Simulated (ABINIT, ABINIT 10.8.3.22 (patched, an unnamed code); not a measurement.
## Converging GW for LiHF2 (R-3m) in ABINIT

Wanted: a converged G0W0 gap of LiHF2 (R-3m), or an estimate of the limit.

Calculated with ABINIT 10.8.3.22 (patched build); LDA and many-body steps on it, plane waves.

### 1. The starting structure

The structure is trigonal, space group R-3m (No. 166). Conventional cell: a = 2.934 Å, b = 2.934 Å, c = 13.100 Å, α = 90.00°, β = 90.00°, γ = 120.00°. Li has 6 F at 1.99 Å nearest. Nearest to H lie 2 F at 1.14 Å. Nearest to F lie 1 H at 1.14 Å and 3 Li at 1.99 Å. Farther neighbours and most contacts between anions are not listed.

The cell and positions are those that the Materials Project relaxed with its own functionals (PBE, PBE+U or r2SCAN), kept fixed.

### 2. Empty states on the mesh, 4×4×4 mesh, 67 bands

This step: ABINIT 10.8.3.22 (patched build); DFT, LDA, plane waves, norm-conserving pseudopotentials.

The sums over transitions need many empty states on a uniform mesh; this step solves for them.

run.abi

```
acell 3*1.0 Angstrom
rprim 
  1.466983587415 0.846963369091 4.366688724100
  -1.466983587415 0.846963369091 4.366688724100
  0.000000000000 -1.693926738182 4.366688724100
ntypat 3
znucl 3 1 9
natom 4
typat 1 2 3 3
xred 
  0.000000000000 0.000000000000 0.000000000000
  0.500000000000 0.500000000000 0.500000000000
  0.413301880000 0.413301880000 0.413301880000
  0.586698120000 0.586698120000 0.586698120000
pp_dirpath "pseudos"
pseudos "Li.upf, H.upf, F.upf"
ecut 36
ngkpt 4 4 4
nshiftk 1
shiftk 0 0 0
kptopt 1
chksymbreak 0
iscf -2
irdden 1
istwfk *1
nband 67
nbdbuf 6
tolwfr 1e-09
nstep 60
prtvol 0
indata_prefix "in"
outdata_prefix "out"
tmpdata_prefix "tmp"
```

Command:

```console
> abinit run.abi > log
```

Numbers of over 12 decimals in the logs are rounded to 6 here.

The program printed:

```text
.Version 10.8.3.22 of ABINIT. v10.8.2 released Aug 2026.

 Symmetries : space group R-3 m (#166); Bravais hR (rhombohedral)
[... echo of the input left out ...]
== DATASET  1 ==================================================================
-   mpi_nproc: 1, omp_nthreads: -1 (-1 if OMP is not activated)

--- !DatasetInfo
iteration_state: {dtset: 1, }
dimensions: {natom: 4, nkpt: 13, mband: 67, nsppol: 1, nspinor: 1, nspden: 1, mpw: 2290, }
cutoff_energies: {ecut:  36.0, pawecutdg:  -1.0, }
[...]
2.34259    2.44070    2.46297    2.46297    2.53354    2.60404    2.61222    2.61222
   2.62393    2.62393    2.66346    2.67903    2.67903    2.67965    2.68392    2.69610
   2.69610    3.05716    3.05747
 prteigrs : prtvol=0 or 1, do not print more k-points.

== END DATASET(S) ==============================================================
================================================================================

 -outvars: echo values of variables after computation  --------
            nband          67
             nkpt          13
          spgroup         166
 [... the other variables as echoed above ...]

 Calculation completed.
```

It took 46 s on 1 MPI rank of Arm Neoverse V1, shared host; peak memory 0.09 GiB.

Numbers from this step:

* gap: 8.102 eV
* k of the valence top: 0.5, 0.5, 0.5
* k of the conduction bottom: 0, 0, 0
* least direct gap: 8.305 eV
* k points computed: 13
* lowest point of the top converged band, above the valence top: 75.0071 eV

On this mesh the gap is 8.102 eV.

The density comes from a self-consistent run that is not shown.

### 3. Screening, 4×4×4 mesh, 17 bands, screening to 62.6 eV

The RPA dielectric matrix is built and inverted for each q.

This step: RPA screening on LDA, plane waves, norm-conserving pseudopotentials.

Changes to run.abi since step 2:

```diff
@@ -22,10 +22,11 @@
 chksymbreak 0
-iscf -2
-irdden 1
 istwfk *1
-nband 67
-nbdbuf 6
-tolwfr 1e-09
-nstep 60
-prtvol 0
+occopt 1
+irdwfk 1
+optdriver 3
+nband 17
+ecuteps 2.3
+inclvkb 2
+awtr 1
+symchi 1
 indata_prefix "in"
```

Command:

```console
> abinit run.abi > log
```

The program printed:

```text
.Version 10.8.3.22 of ABINIT. v10.8.2 released Aug 2026.

 Symmetries : space group R-3 m (#166); Bravais hR (rhombohedral)
[... echo of the input left out ...]
== DATASET  1 ==================================================================
-   mpi_nproc: 1, omp_nthreads: -1 (-1 if OMP is not activated)

--- !DatasetInfo
iteration_state: {dtset: 1, }
dimensions: {natom: 4, nkpt: 13, mband: 17, nsppol: 1, nspinor: 1, nspden: 1, mpw: 2290, }
cutoff_energies: {ecut:  36.0, pawecutdg:  -1.0, }
electrons: {nelect:   1.80000000E+01, charge:   0.00000000E+00, occopt:   1.00000000E+00, tsmear:   1.00000000E-02, }

 SCREENING: Calculation of the susceptibility and dielectric matrices

 Based on a program developped by R.W. Godby, V. Olevano, G. Onida, and L. Reining.
 Incorporated in ABINIT by V. Olevano, G.-M. Rignanese, and M. Torrent.
.Using double precision arithmetic ; gwpc =  8

[... cell and pseudopotentials left out ...]
--------------------------------------------------------------------------------

 ==== K-mesh for the wavefunctions ====
 Number of points in the irreducible wedge :    13
[... list of points left out ...]
 Together with 12 symmetry operations and time-reversal symmetry
 yields    64 points in the full Brillouin Zone.

 ==== Q-mesh for the screening function ====
 Number of points in the irreducible wedge :    13
[... list of points left out ...]
 Together with 12 symmetry operations and time-reversal symmetry
 yields    64 points in the full Brillouin Zone.

 setmesh: FFT mesh size selected  =    30x   30x   30
          total number of points  =        27000

 vcoul_init : cutoff-mode = AUXILIARY_FUNCTION
 q-points for optical limit:   1
     1)      0.000010    0.000020    0.000030

- screening: taking advantage of time-reversal symmetry
- Maximum band index for partially occupied states nbvw = 9
- Remaining bands to be divided among processors   nbcw = 8
- Number of bands treated by each node ~8

 Number of electrons calculated from density =   18.0000; Expected =   18.0000
 average of density, n =  0.081937
 r_s =    1.4283
 omega_plasma =   27.6119 [eV]

 calculating chi0 at frequencies [eV] :
  1    0.000000E+00    0.000000E+00
  2    0.000000E+00    2.761194E+01

--------------------------------------------------------------------------------
  q-point number  1        q = ( 0.000000, 0.000000, 0.000000) [r.l.u.]
--------------------------------------------------------------------------------
[... chi0 elements left out ...]
 For q-point:  0.000010 0.000020 0.000030
  dielectric constant =   1.8109
  dielectric constant without local fields =   1.8467

  Average fulfillment of the sum rule on Im[epsilon] for q-point    1 :     17.35  [%]
[... wings left out ...]
  q-point number  2        q = ( 0.250000, 0.000000, 0.000000) [r.l.u.]
--------------------------------------------------------------------------------
[... chi0 elements left out ...]
  Average fulfillment of the sum rule on Im[epsilon] for q-point    2 :     24.30  [%]

 [... 11 further q-points ...]
```

Wall time 13 s (1 MPI rank); peak memory 0.27 GiB.

Numbers from this step:

- ε∞ with local fields, on this mesh, along the program's q direction: 1.811
- the same without local fields: 1.847
- plasma frequency: 27.61 eV
- plane waves in the screening matrix: 29

Local fields lower ε∞ by 2 %.

### 4. 17 bands, 62.6 eV

The self-energy is evaluated for the states that the input lists, and the levels follow from it, in one-shot runs by the linearised quasiparticle equation.

This step: G0W0 on LDA, plane waves, norm-conserving pseudopotentials.

Changes to run.abi since step 3:

```diff
@@ -25,8 +25,17 @@
 irdwfk 1
-optdriver 3
+optdriver 4
 nband 17
+gwcalctyp 0
+ecutsigx 36
+symsigma 1
+nkptgw 2
+kptgw 
+  0.5000000000 0.5000000000 0.5000000000
+  0.0000000000 0.0000000000 0.0000000000
+bdgw 
+  8 11
+  8 11
 ecuteps 2.3
-inclvkb 2
-awtr 1
-symchi 1
+irdscr 1
+ppmodel 1
 indata_prefix "in"
```

Command:

```console
> abinit run.abi > log
```

The program printed:

```text
.Version 10.8.3.22 of ABINIT. v10.8.2 released Aug 2026.

 Symmetries : space group R-3 m (#166); Bravais hR (rhombohedral)
[... echo of the input left out ...]
== DATASET  1 ==================================================================
-   mpi_nproc: 1, omp_nthreads: -1 (-1 if OMP is not activated)

--- !DatasetInfo
iteration_state: {dtset: 1, }
dimensions: {natom: 4, nkpt: 13, mband: 17, nsppol: 1, nspinor: 1, nspden: 1, mpw: 2290, }
cutoff_energies: {ecut:  36.0, pawecutdg:  -1.0, }
electrons: {nelect:   1.80000000E+01, charge:   0.00000000E+00, occopt:   1.00000000E+00, tsmear:   1.00000000E-02, }

 SIGMA: Calculation of the GW corrections

 Based on a program developped by R.W. Godby, V. Olevano, G. Onida, and L. Reining.
 Incorporated in ABINIT by V. Olevano, G.-M. Rignanese, and M. Torrent.
.Using double precision arithmetic ; gwpc =  8

[... cell and pseudopotentials left out ...]
--------------------------------------------------------------------------------

 ==== K-mesh for the wavefunctions ====
 Number of points in the irreducible wedge :    13
[... list of points left out ...]
 Together with 12 symmetry operations and time-reversal symmetry
 yields    64 points in the full Brillouin Zone.

 ==== Q-mesh for screening function ====
 Number of points in the irreducible wedge :    13
[... list of points left out ...]
 Together with 12 symmetry operations and time-reversal symmetry
 yields    64 points in the full Brillouin Zone.

 vcoul_init : cutoff-mode = AUXILIARY_FUNCTION
 q-points for optical limit:   1
     1)      0.000010    0.000020    0.000030
 setmesh: FFT mesh size selected  =    48x   48x   48
          total number of points  =       110592

 Number of electrons calculated from density =   18.0000; Expected =   18.0000
 average of density, n =  0.081937
 r_s =    1.4283
 omega_plasma =   27.6119 [eV]

 === KS Band Gaps ===
  >>>> For spin  1
   Minimum direct gap =   8.3056 [eV], located at k-point      :   0.0000  0.0000  0.0000
   Fundamental gap    =   8.1022 [eV], Top of valence bands at :   0.5000  0.5000  0.5000
                                       Bottom of conduction at :   0.0000  0.0000  0.0000
 SIGMA fundamental parameters:
 PLASMON POLE MODEL  1
 number of plane-waves for SigmaX                 2267
 number of plane-waves for SigmaC and W             29
 number of plane-waves for wavefunctions          2267
 number of bands                                    17
 number of independent spin polarizations            1
 number of spinorial components                      1
 number of k-points in IBZ                          13
 number of q-points in IBZ                          13
 number of symmetry operations                      12
 number of k-points in BZ                           64
 number of q-points in BZ                           64
 number of frequencies for dSigma/dE                 9
 frequency step for dSigma/dE [eV]                0.25
 number of omega for Sigma on real axis              0
 max omega for Sigma on real axis  [eV]           0.00
 zcut for avoiding poles [eV]                     0.10

 EPSILON^-1 parameters (SCR file):
 dimension of the eps^-1 matrix on file             29
 dimension of the eps^-1 matrix used                29
 number of plane-waves for wavefunctions          2267
 number of bands                                    17
 number of q-points in IBZ                          13
 number of frequencies                               2
 number of real frequencies                          1
 number of imag frequencies                          1

 matrix elements of self-energy operator (all in [eV])

 Perturbative Calculation

--- !SelfEnergy_ee
iteration_state: {dtset: 1, }
kpoint     : [   0.500,    0.500,    0.500, ]
spin       : 1
KS_gap     :    8.980
QP_gap     :   14.998
Delta_QP_KS:    6.018
data: !SigmaeeData |
     Band     E0 <VxcDFT>   SigX SigC(E0)      Z dSigC/dE  Sig(E)    E-E0       E
        8  -2.764 -22.870 -31.005   4.335   0.840  -0.191 -26.061  -3.191  -5.955
        9  -2.764 -22.870 -31.005   4.335   0.840  -0.191 -26.061  -3.191  -5.955
       10   6.216 -10.500  -5.353  -2.025   0.905  -0.104  -7.673   2.827   9.043
       11   9.482 -12.487  -6.738  -2.229   0.898  -0.114  -9.327   3.160  12.642

--- !SelfEnergy_ee
iteration_state: {dtset: 1, }
kpoint     : [   0.000,    0.000,    0.000, ]
spin       : 1
KS_gap     :    8.306
QP_gap     :   14.187
Delta_QP_KS:    5.881
data: !SigmaeeData |
     Band     E0 <VxcDFT>   SigX SigC(E0)      Z dSigC/dE  Sig(E)    E-E0       E
        8  -2.967 -22.668 -30.855   4.349   0.839  -0.192 -25.888  -3.221  -6.188
        9  -2.967 -22.668 -30.855   4.349   0.839  -0.192 -25.888  -3.221  -6.188
       10   5.338 -11.080  -6.071  -2.072   0.906  -0.104  -8.420   2.661   7.999
       11  10.038  -9.600  -3.792  -2.136   0.909  -0.100  -6.262   3.338  13.376

== END DATASET(S) ==============================================================
================================================================================

 -outvars: echo values of variables after computation  --------
           etotal      0.0000000000E+00
            nband          17
             nkpt          13
          spgroup         166
 [... the other variables as echoed above ...]

 Calculation completed.
```

The job ended after 3.9 s (1 MPI rank; peak memory 0.31 GiB).

Numbers from this step:

- G0W0 gap on the points computed: 13.95 eV
- starting gap on the mesh: 8.102 eV
- k of the valence top: 0.5, 0.5, 0.5
- k of the conduction bottom: 0, 0, 0
- Z at the valence top: 0.84
- Z at the conduction bottom: 0.906
- least direct G0W0 gap on the computed points: 14.19 eV

The gap on the mesh goes from 8.10 eV to 13.95 eV, a correction of +5.85 eV.

### 5. Screening, 4×4×4 mesh, 30 bands, screening to 114.3 eV

This step: RPA screening on LDA, plane waves, norm-conserving pseudopotentials.

Changes to run.abi since step 4:

```diff
@@ -25,17 +25,8 @@
 irdwfk 1
-optdriver 4
-nband 17
-gwcalctyp 0
-ecutsigx 36
-symsigma 1
-nkptgw 2
-kptgw 
-  0.5000000000 0.5000000000 0.5000000000
-  0.0000000000 0.0000000000 0.0000000000
-bdgw 
-  8 11
-  8 11
-ecuteps 2.3
-irdscr 1
-ppmodel 1
+optdriver 3
+nband 30
+ecuteps 4.2
+inclvkb 2
+awtr 1
+symchi 1
 indata_prefix "in"
```

Command:

```console
> abinit run.abi > log
```

The program printed:

```text
.Version 10.8.3.22 of ABINIT. v10.8.2 released Aug 2026.

 Symmetries : space group R-3 m (#166); Bravais hR (rhombohedral)
[... echo of the input left out ...]
== DATASET  1 ==================================================================
-   mpi_nproc: 1, omp_nthreads: -1 (-1 if OMP is not activated)

--- !DatasetInfo
iteration_state: {dtset: 1, }
dimensions: {natom: 4, nkpt: 13, mband: 30, nsppol: 1, nspinor: 1, nspden: 1, mpw: 2290, }
cutoff_energies: {ecut:  36.0, pawecutdg:  -1.0, }
electrons: {nelect:   1.80000000E+01, charge:   0.00000000E+00, occopt:   1.00000000E+00, tsmear:   1.00000000E-02, }

 SCREENING: Calculation of the susceptibility and dielectric matrices

 Based on a program developped by R.W. Godby, V. Olevano, G. Onida, and L. Reining.
 Incorporated in ABINIT by V. Olevano, G.-M. Rignanese, and M. Torrent.
.Using double precision arithmetic ; gwpc =  8

[... cell and pseudopotentials left out ...]
--------------------------------------------------------------------------------

 ==== K-mesh for the wavefunctions ====
 Number of points in the irreducible wedge :    13
[... list of points left out ...]
 Together with 12 symmetry operations and time-reversal symmetry
 yields    64 points in the full Brillouin Zone.

 ==== Q-mesh for the screening function ====
 Number of points in the irreducible wedge :    13
[... list of points left out ...]
 Together with 12 symmetry operations and time-reversal symmetry
 yields    64 points in the full Brillouin Zone.

 setmesh: FFT mesh size selected  =    32x   32x   32
          total number of points  =        32768

 vcoul_init : cutoff-mode = AUXILIARY_FUNCTION
 q-points for optical limit:   1
     1)      0.000010    0.000020    0.000030

- screening: taking advantage of time-reversal symmetry
- Maximum band index for partially occupied states nbvw = 9
- Remaining bands to be divided among processors   nbcw = 21
- Number of bands treated by each node ~21

 Number of electrons calculated from density =   18.0000; Expected =   18.0000
 average of density, n =  0.081937
 r_s =    1.4283
 omega_plasma =   27.6119 [eV]

 calculating chi0 at frequencies [eV] :
  1    0.000000E+00    0.000000E+00
  2    0.000000E+00    2.761194E+01

--------------------------------------------------------------------------------
  q-point number  1        q = ( 0.000000, 0.000000, 0.000000) [r.l.u.]
--------------------------------------------------------------------------------
[... chi0 elements left out ...]
 For q-point:  0.000010 0.000020 0.000030
  dielectric constant =   1.8940
  dielectric constant without local fields =   1.9718

  Average fulfillment of the sum rule on Im[epsilon] for q-point    1 :     30.91  [%]
[... wings left out ...]
  q-point number  2        q = ( 0.250000, 0.000000, 0.000000) [r.l.u.]
--------------------------------------------------------------------------------
[... chi0 elements left out ...]
  Average fulfillment of the sum rule on Im[epsilon] for q-point    2 :     43.19  [%]

 [... 11 further q-points ...]
```

Wall time 42 s (1 MPI rank); peak memory 0.28 GiB.

This step gave:

```
ε∞ with local fields, on this mesh, along the program's q direction : 1.894
the same without local fields                                       : 1.972
plasma frequency                                                    : 27.61 eV
plane waves in the screening matrix                                 : 97
```

[end of part 1 of 2]

[Paths, hosts, dates, memory and timing lines, banners, echoed tables and standing remarks are left out of the program output.]

[Logs are printed without paths, hosts, clocks, repeated set-up lines and the standing remarks that a program may print on its own settings, such as how far it seeks lower states.]

[Runs of the session that timed out or met a known fault of the program may be left out.]

[Hosts, paths, dates, database ids (printed as entryN), source tags and the programs' standing remarks are cut or masked in the printed files.]

[G0W0 gaps are taken among the corrected bands and points alone; a level outside them can change the order at an edge.]

[Where the unnamed code stands beside ABINIT at settings called matched, ABINIT's density can come from a denser mesh and the files from another edition; pairs whose starting gaps differed by over 0.03 eV were left out, so agreement reads better than it is.]
